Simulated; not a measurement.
# Optical spectrum of MoI2O2 (model structure), level by level

How far do the settings move the optical read-outs of MoI2O2 (model structure)? The cell was made here by substitution or stacking, whether or not such a phase is known.

Calculated with an electronic-structure code; DFT, PBE, plane-wave PAW, default files, scalar-relativistic, independent-particle optical response without local fields.

Report form: the programs' logs are mostly left out.

## (1) The structure

The cell holds 5 atoms: 2 I, 1 Mo and 2 O. Cell: a = 3.701 Å, b = 3.856 Å, c = 34.355 Å, α = 90.0°, β = 90.0°, γ = 90.0°. All W replaced by Mo in a single layer of WI2O2. Vacuum lies along c. The height across the vacuum is the one that the program set for its solve, not the one typed.

## (2) Relaxation

The structure was built or cut out here, so it is relaxed before any spectrum is computed.

This step: DFT, PBE, plane-wave PAW, default files, scalar-relativistic, relaxation.

input.yaml reads:

```yaml
crystal:
  lattice:
    - [3.70121734, 0.0, 0.0]
    - [0.0, 3.85574741, 0.0]
    - [0.0, 0.0, 21.34500075]
  atoms:
    - { symbol: I, position: [0.0, 0.0, 0.62362897] }
    - { symbol: I, position: [0.0, 0.0, 0.37637103] }
    - { symbol: Mo, position: [0.0, 0.0, 0.5] }
    - { symbol: O, position: [0.5, 0.0, 0.5] }
    - { symbol: O, position: [0.0, 0.5, 0.5] }
  periodic: [true, true, false]
kpoints:
  mp_grid: { grid: [7, 7, 1] }
scf:
  occupations: { method: fermi_dirac, width: 0.05 }
hamiltonian:
  xc: pbe
  pseudopotentials: { kind: paw }
output:
  forces: true
  stress: true
relax:
  f_tol: 0.02
  max_steps: 50
  cell: {}
```

Started as:

```bash
> dft run input.yaml --threads 4 --pin off --max-ram 8192MiB --backend cpu --events-out ev --progress --plain --runs-dir out
```

Elapsed: 29 s, on 4 threads of Arm Neoverse V2, shared host; peak memory 0.95 GiB.

With the open boundary the program solves in a cell lengthened to 34.4 Å along the normal; volumes below are of that cell.

Relaxation path:

```
step  energy less that of the first step (eV)  largest force component (eV/Å)  volume (Å³)
   1                                   0.0000                          1.0092       490.29
   2                                  -0.1239                          0.5290       496.06
   3                                  -0.1745                          0.1548       495.93
   4                                  -0.1788                          0.0023       496.92
   5                                  -0.1792                          0.0005       496.10
  6*                                  -0.1823                          0.0005       496.10
   7                                  -0.1823                          0.0000       496.35
  8*                                  -0.1823                          0.0000       496.35
```

Relaxation steps marked * repeat the geometry before them on a plane-wave basis chosen anew for their cell, so energy and pressure can jump there.

Forces are held to the 8 operations that the run works with; a distortion that breaks them can't arise in this run.

```
cell as run  before  after  change
      a (Å)   3.701  3.801  +2.7 %
      b (Å)   3.856  3.801  -1.4 %
```

The atoms that moved most (Å, along periodic axes as changes of fractional coordinates times the final cell, across vacuum about the mean position):

| atom | dx | dy | dz | length |
| --- | --- | --- | --- | --- |
| I2 | 0.000 | 0.000 | -0.100 | 0.100 |
| I1 | 0.000 | 0.000 | 0.100 | 0.100 |

Final coordinates:

```xyz
5
Lattice="3.8009 0.0000 0.0000 0.0000 3.8010 0.0000 0.0000 0.0000 34.3554" Properties=species:S:1:pos:R:3
I     0.0000    0.0000   13.4115
I     0.0000    0.0000    7.9335
Mo    0.0000    0.0000   10.6725
O     1.9005    0.0000   10.6725
O     0.0000    1.9005   10.6725
```

The relaxation ends with a largest force component of 4.4e-5 eV/Å.

## (3) Spectrum

The spectrum is a sum over vertical transitions between filled and empty bands at the fixed density, so many empty bands are needed.

This step: DFT, PBE, plane-wave PAW, default files, scalar-relativistic, independent-particle optical response without local fields.

input.yaml reads:

```yaml
crystal:
  lattice:
    - [3.800933724, 0.0, 0.0]
    - [0.0, 3.8010304991, 0.0]
    - [0.0, 0.0, 20.48]
  atoms:
    - { symbol: I, position: [0.0, 0.0, 0.6337384332] }
    - { symbol: I, position: [0.0, 0.0, 0.3662615668] }
    - { symbol: Mo, position: [0.0, 0.0, 0.5] }
    - { symbol: O, position: [0.5, 0.0, 0.5] }
    - { symbol: O, position: [0.0, 0.5, 0.5] }
kpoints:
  mp_grid: { grid: [9, 9, 1] }
scf:
  occupations: { method: fermi_dirac, width: 0.1 }
hamiltonian:
  xc: pbe
  pseudopotentials: { kind: paw }
output:
  optics:
    e_range: [0, 10]
    de: 0.05
    sigma: 0.1
    drude_damping: 0.05
    nscf_kmesh: { grid: [14, 14, 1] }
    bands: { spectra_wanted_up_to: 10 }
```

Run time: 89 s. Hardware: 4 threads; peak memory 2.1 GiB.

Read-outs, printed or worked out from the files:

```
strongest absorbance peak                           : 1.312 eV
peak absorbance                                     : 30.03 %
bands summed                                        : 77
spectra valid up to                                 : 16.65 eV
program's estimate of the k-sum error in Im epsilon : 0.23 %
electrons in the f-sum                              : 29.80
```

The absorbance of the free sheet, E ∥ x or y has structure finer than the step of the table below, so its rows give means over 0.25 eV, whole bins alone (the curve runs from 0.3 to 10 eV). Peaks (eV: height): 1.300: 29.9, 8.300: 18.0.

Absorbance of the free sheet, E ∥ x or y against photon energy; means over each step:

```csv
photon energy (eV),"absorbance of the free sheet, E ∥ x or y (%)"
0.50,0.810
0.75,0.381
1.00,1.06
1.25,21.6
1.50,17.8
1.75,8.13
2.00,4.19
2.25,3.20
2.50,3.38
2.75,3.17
3.00,3.12
3.25,3.21
3.50,3.42
3.75,3.58
4.00,3.97
4.25,4.90
4.50,5.45
4.75,3.94
5.00,2.78
5.25,2.92
5.50,4.22
5.75,5.88
6.00,4.87
6.25,4.54
6.50,4.14
6.75,3.66
7.00,5.00
7.25,9.77
7.50,9.81
7.75,11.3
8.00,16.6
8.25,17.6
8.50,16.8
8.75,15.4
9.00,15.9
9.25,15.8
9.50,16.8
9.75,16.5
```

## (4) Spin-orbit coupling

Does spin-orbit coupling matter here? It needs spinor wave functions, so it costs several times more.

This step: DFT, PBE, plane-wave PAW, default files, with spin-orbit coupling, independent-particle optical response without local fields.

Changes to input.yaml since step 3:

```diff
@@ -17,3 +17,6 @@
   xc: pbe
-  pseudopotentials: { kind: paw }
+  pseudopotentials: { kind: paw_fr }
+magnetization:
+  noncollinear: true
+  spin_orbit: true
 output:
```

Run time: 20 min. Hardware: 4 threads; peak memory 7.1 GiB; 73 min of CPU time.

Read-outs, printed or worked out from the files:

```
strongest absorbance peak                           : 1.327 eV
peak absorbance                                     : 22.91 %
bands summed                                        : 153
spectra valid up to                                 : 16.90 eV
program's estimate of the k-sum error in Im epsilon : 0.2 %
electrons in the f-sum                              : 29.62
```

Bands touch or overlap by little at this level, so the carriers are few and their weight hangs on smearing, mesh and functional.

The absorbance of the free sheet has structure finer than the step of the table below, so its rows give means over 0.25 eV, whole bins alone (the curve runs from 0.3 to 10 eV). Peaks (eV: height): base run 1.300: 29.9, 8.300: 18.0; spin-orbit coupling 1.350: 22.6, 9.600: 17.1.

The runs together. Table of absorbance of the free sheet by photon energy; means over each step:

```csv
photon energy (eV),base run (%),spin-orbit coupling (%)
0.50,0.810,1.55
0.75,0.381,1.72
1.00,1.06,5.76
1.25,21.6,17.4
1.50,17.8,14.9
1.75,8.13,8.73
2.00,4.19,5.87
2.25,3.20,4.06
2.50,3.38,3.29
2.75,3.17,3.41
3.00,3.12,3.41
3.25,3.21,3.35
3.50,3.42,3.35
3.75,3.58,3.58
4.00,3.97,3.98
4.25,4.90,4.79
4.50,5.45,5.58
4.75,3.94,4.26
5.00,2.78,3.01
5.25,2.92,2.80
5.50,4.22,3.92
5.75,5.88,5.97
6.00,4.87,4.62
6.25,4.54,4.50
6.50,4.14,4.25
6.75,3.66,4.09
7.00,5.00,6.47
7.25,9.77,9.04
7.50,9.81,9.99
7.75,11.3,12.6
8.00,16.6,15.4
8.25,17.6,16.1
8.50,16.8,15.6
8.75,15.4,15.5
9.00,15.9,15.6
9.25,15.8,15.6
9.50,16.8,16.8
9.75,16.5,16.6
```

The strongest peak goes from 1.31 to 1.33 eV, at 14 times the base run's time.

## (5) Open boundary along the normal

A sheet's results per area should not hang on the cell's height; this step tests that.

This step: DFT, PBE, plane-wave PAW, default files, scalar-relativistic, independent-particle optical response without local fields.

Changes to input.yaml since step 4:

```diff
@@ -11,2 +11,3 @@
     - { symbol: O, position: [0.0, 0.5, 0.5] }
+  periodic: [true, true, false]
 kpoints:
@@ -17,6 +18,3 @@
   xc: pbe
-  pseudopotentials: { kind: paw_fr }
-magnetization:
-  noncollinear: true
-  spin_orbit: true
+  pseudopotentials: { kind: paw }
 output:
```

It took 3.7 min on 4 threads; peak memory 3.4 GiB; 14 min of CPU time.

Read-outs, printed or worked out from the files:

| Property | Result |
| --- | --- |
| strongest absorbance peak | 1.312 eV |
| peak absorbance | 30.03 % |
| bands summed | 92 |
| spectra valid up to | 17.36 eV |
| program's estimate of the k-sum error in Im epsilon | 0.21 % |
| electrons in the f-sum | 30.06 |

The absorbance of the free sheet has structure finer than the step of the table below, so its rows give means over 0.5 eV, whole bins alone (the curve runs from 0.3 to 10 eV). Peaks (eV: height): base run 1.30: 29.9, 8.30: 18.0; open boundary along the normal 1.30: 29.9, 8.30: 18.0.

The runs together. Table of absorbance of the free sheet by photon energy; means over each step:

| photon energy (eV) | base run (%) | open boundary along the normal (%) |
| --- | --- | --- |
| 1.0 | 4.35 | 4.35 |
| 1.5 | 18.3 | 18.3 |
| 2.0 | 4.53 | 4.53 |
| 2.5 | 3.33 | 3.33 |
| 3.0 | 3.13 | 3.13 |
| 3.5 | 3.41 | 3.41 |
| 4.0 | 4.03 | 4.03 |
| 4.5 | 5.18 | 5.18 |
| 5.0 | 2.93 | 2.90 |
| 5.5 | 4.41 | 4.53 |
| 6.0 | 4.97 | 4.85 |
| 6.5 | 4.14 | 3.92 |
| 7.0 | 5.66 | 6.24 |
| 7.5 | 10.1 | 9.92 |
| 8.0 | 15.7 | 15.5 |
| 8.5 | 16.7 | 16.8 |
| 9.0 | 15.5 | 15.6 |
| 9.5 | 16.6 | 16.7 |

The strongest peak stays at 1.31 eV, at 2.5 times the base run's time.

## (6) A changed input

In this try the input is made faulty on purpose, to show what that does.

Changes to input.yaml since step 5:

```diff
@@ -11,3 +11,2 @@
     - { symbol: O, position: [0.0, 0.5, 0.5] }
-  periodic: [true, true, false]
 kpoints:
@@ -16,2 +15,3 @@
   occupations: { method: fermi_dirac, width: 0.1 }
+  max_iter: 60
 hamiltonian:
@@ -23,5 +23,6 @@
     de: 0.05
-    sigma: 0.1
+    sigma: 0.05
     drude_damping: 0.05
-    nscf_kmesh: { grid: [14, 14, 1] }
+    nscf_kmesh: { grid: [5, 5, 1] }
     bands: { spectra_wanted_up_to: 10 }
+    kdotp_interpolation: "off"
```

It took 16 s on 4 threads; peak memory 0.71 GiB.

The run finished. A setting was moved off its sound value on purpose, so it serves as a test and not as the result.

The fault put into the input: a coarse mesh summed at its points with narrow lines (output.optics.kdotp_interpolation = "off", output.optics.nscf_kmesh.grid = [5, 5, 1] and output.optics.sigma = 0.05).

The base run's input doesn't have this fault.

The absorbance of the free sheet has structure finer than the step of the table below, so its rows give means over 0.25 eV, whole bins alone (the curve runs from 0.3 to 10 eV). Peaks (eV: height): sound run 1.300: 29.9, 8.300: 18.0; this run 1.500: 37.8, 1.700: 31.2, 3.500: 24.7, 7.600: 32.2, 8.250: 36.5, 8.600: 28.9, 8.900: 24.0.

The runs together. Absorbance of the free sheet against photon energy; means over each step:

```csv
photon energy (eV),sound run (%),this run (%)
0.50,0.810,0.169
0.75,0.381,0.410
1.00,1.06,0.0415
1.25,21.6,0.0514
1.50,17.8,21.5
1.75,8.13,17.3
2.00,4.19,0.596
2.25,3.20,3.04
2.50,3.38,2.88
2.75,3.17,1.55
3.00,3.12,0.631
3.25,3.21,0.674
3.50,3.42,12.3
3.75,3.58,0.357
4.00,3.97,1.28
4.25,4.90,2.21
4.50,5.45,8.50
4.75,3.94,2.99
5.00,2.78,4.46
5.25,2.92,4.62
5.50,4.22,7.14
5.75,5.88,8.37
6.00,4.87,2.81
6.25,4.54,1.53
6.50,4.14,5.98
6.75,3.66,1.67
7.00,5.00,3.91
7.25,9.77,11.2
7.50,9.81,17.5
7.75,11.3,11.4
8.00,16.6,7.14
8.25,17.6,19.9
8.50,16.8,9.35
8.75,15.4,10.9
9.00,15.9,12.0
9.25,15.8,11.8
9.50,16.8,11.2
9.75,16.5,15.4
```

## (7) Functional r2SCAN

Against step 3, at the same geometry, the functional and the cutoff change.

One rung up from the GGA: a meta-GGA.

This step: DFT, r2SCAN, plane-wave PAW, default files, scalar-relativistic, independent-particle optical response without local fields.

input.yaml, the sections that differ from step 6:

```yaml
scf:
  occupations: { method: fermi_dirac, width: 0.1 }
hamiltonian:
  xc: r2scan
  pseudopotentials: { kind: paw }
output:
  optics:
    e_range: [0, 10]
    de: 0.05
    sigma: 0.1
    drude_damping: 0.05
    nscf_kmesh: { grid: [14, 14, 1] }
    bands: { spectra_wanted_up_to: 10 }
# crystal, kpoints: as in step 6
```

Total energies of two functionals don't compare. The cutoff isn't typed and follows the default for these files.

The job ended after 3.6 min (4 threads; peak memory 3 GiB).

This step gave:

- strongest absorbance peak: 1.416 eV
- peak absorbance: 29.97 %
- bands summed: 76
- spectra valid up to: 17.07 eV
- program's estimate of the k-sum error in Im epsilon: 0.25 %
- electrons in the f-sum: 30.73

The absorbance of the free sheet has structure finer than the step of the table below, so its rows give means over 0.5 eV, whole bins alone (the curve runs from 0.3 to 10 eV). Peaks (eV: height): base run 1.30: 29.9, 8.30: 18.0; functional r2SCAN 1.40: 29.7, 8.75: 18.3.

The runs together. The absorbance of the free sheet by photon energy; means over each step:

```csv
photon energy (eV),base run (%),functional r2SCAN (%)
1.0,4.35,0.864
1.5,18.3,20.1
2.0,4.53,5.82
2.5,3.33,3.07
3.0,3.13,2.93
3.5,3.41,3.19
4.0,4.03,3.63
4.5,5.18,4.73
5.0,2.93,4.35
5.5,4.41,2.40
6.0,4.97,5.21
6.5,4.14,4.53
7.0,5.66,4.03
7.5,10.1,6.18
8.0,15.7,9.08
8.5,16.7,15.5
9.0,15.5,16.9
9.5,16.6,15.4
```

The strongest peak goes from 1.31 to 1.42 eV, at 2.4 times the base run's time.

## (8) Functional PBEsol

Another local or semilocal functional on the same cell shows how much of the result is the choice of functional.

This step: DFT, PBEsol, plane-wave PAW, default files, scalar-relativistic, independent-particle optical response without local fields.

Changes to input.yaml since step 7:

```diff
@@ -16,3 +16,3 @@
 hamiltonian:
-  xc: r2scan
+  xc: pbesol
   pseudopotentials: { kind: paw }
```

Run time: 1.9 min. Hardware: 4 threads; peak memory 2.1 GiB; 7.1 min of CPU time.

Read-outs, printed or worked out from the files:

- strongest absorbance peak: 1.311 eV
- peak absorbance: 30.21 %
- bands summed: 77
- spectra valid up to: 16.70 eV
- program's estimate of the k-sum error in Im epsilon: 0.24 %
- electrons in the f-sum: 29.92

The absorbance of the free sheet has structure finer than the step of the table below, so its rows give means over 0.5 eV, whole bins alone (the curve runs from 0.3 to 10 eV). Peaks (eV: height): base run 1.30: 29.9, 8.30: 18.0; functional PBEsol 1.30: 30.1, 8.20: 17.9.

The runs together. The absorbance of the free sheet by photon energy; means over each step:

```csv
photon energy (eV),base run (%),functional PBEsol (%)
1.0,4.35,4.43
1.5,18.3,18.5
2.0,4.53,4.62
2.5,3.33,3.42
3.0,3.13,3.18
3.5,3.41,3.43
4.0,4.03,4.02
4.5,5.18,5.20
5.0,2.93,2.92
5.5,4.41,4.42
6.0,4.97,5.31
6.5,4.14,4.55
7.0,5.66,6.41
7.5,10.1,10.3
8.0,15.7,16.4
8.5,16.7,16.4
9.0,15.5,14.9
9.5,16.6,16.5
```

The strongest peak stays at 1.31 eV, at 1.3 times the base run's time.

## (9) Runs side by side

Missteps, static runs and runs along another axis are left out of this table.

Times are for 4 threads of Arm Neoverse V2, shared host. The runs compared:

```
no.                             run  strongest absorbance peak (eV)     time  memory (GiB)
  1                        spectrum                           1.312     89 s           2.1
  2             spin-orbit coupling                           1.327   20 min           7.1
  3  open boundary along the normal                           1.312  3.7 min           3.4
  4               functional r2SCAN                           1.416  3.6 min           3.0
  5               functional PBEsol                           1.311  1.9 min           2.1
```

## (10) Summary of results

| Item | Value |
| --- | --- |
| strongest absorbance peak | 1.31 eV |
| peak absorbance | 30.0 % |

What this shows: In the base run the highest peak of the absorbance, the carriers’ rise at the lowest energies apart, is 30.0 % of normally incident light, at 1.31 eV (E ∥ x, up to 10 eV). The carriers' damping of 0.05 eV is typed, not computed; it shapes the response at the lowest energies. The run has no spin polarisation; magnetic order or correlation, untested here, could change the spectrum. Spin-orbit coupling is left out of the base run although heavy atoms are present. In the base run the cell is 20.5 Å high, and the in-plane polarisability is (ε − 1) times that height over 4π; a run in another cell uses its own height. The Fermi-Dirac width of 0.1 eV acts as an electron temperature of 1200 K in the carriers' term.

[Logs are printed without paths, hosts, clocks, repeated set-up lines and the standing remarks that a program may print on its own settings, such as how far it seeks lower states.]

[Hosts, paths, dates, database ids (printed as entryN), source tags and the programs' standing remarks are cut or masked in the printed files.]
